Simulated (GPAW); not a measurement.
An input for GPAW 26.7.0 (Ga2O3 (C2/m)):

```python
import json
import numpy as np
from gpaw.mpi import world
from ase import Atoms
from gpaw import GPAW, PW, FermiDirac

atoms = Atoms(['Ga', 'Ga', 'Ga', 'Ga', 'O', 'O', 'O', 'O', 'O', 'O'],
    cell=[[6.1070000000, -1.5185500000, 0.0000000000],
      [6.1070000000, 1.5185500000, 0.0000000000],
      [-1.3859888959, 0.0000000000, 5.6300087380]],
    scaled_positions=[[0.0905000000, 0.0905000000, 0.7946000000],
      [0.9095000000, 0.9095000000, 0.2054000000],
      [0.6586600000, 0.6586600000, 0.3140200000],
      [0.3413400000, 0.3413400000, 0.6859800000],
      [0.1645000000, 0.1645000000, 0.1098000000],
      [0.8355000000, 0.8355000000, 0.8902000000],
      [0.1733000000, 0.1733000000, 0.5632000000],
      [0.8267000000, 0.8267000000, 0.4368000000],
      [0.4959000000, 0.4959000000, 0.2566000000],
      [0.5041000000, 0.5041000000, 0.7434000000]],
    pbc=(True, True, True))
calc = GPAW(mode=PW(600),
    xc='PBE',
    kpts={'size': (8, 8, 4), 'gamma': True},
    occupations=FermiDirac(0.001),
    nbands=-11,
    convergence={'density': 1e-6, 'bands': -3},
    maxiter=100,
    txt='gs.txt')
atoms.calc = calc
res = {'energy': atoms.get_potential_energy()}
kpts = calc.get_ibz_k_points()
res['kpts'] = kpts
res['eigenvalues'] = [calc.get_eigenvalues(kpt=k) for k in range(len(kpts))]
res['n_electrons'] = calc.get_number_of_electrons()
calc.write('gs.gpw')

if world.rank == 0:
    with open('result.json', 'w') as f:
        json.dump(res, f, default=lambda x: x.tolist())
```

```sh
mpirun -n 8 gpaw python run.py
```

Estimate wall time and host memory on 8 MPI ranks of AMD EPYC 7R43, shared host.

It took 48 s; on shared hardware allow 24 s to 96 s. Peak host memory was 2.1 GiB.

[Paths, hosts, dates, memory and timing lines, banners, echoed tables and standing remarks are left out of the program output.]

[Logs are printed without paths, hosts, clocks, repeated set-up lines and the standing remarks that a program may print on its own settings, such as how far it seeks lower states.]

[Runs of the session that timed out or met a known fault of the program may be left out.]

[Hosts, paths, dates, database ids (printed as entryN), source tags and the programs' standing remarks are cut or masked in the printed files.]
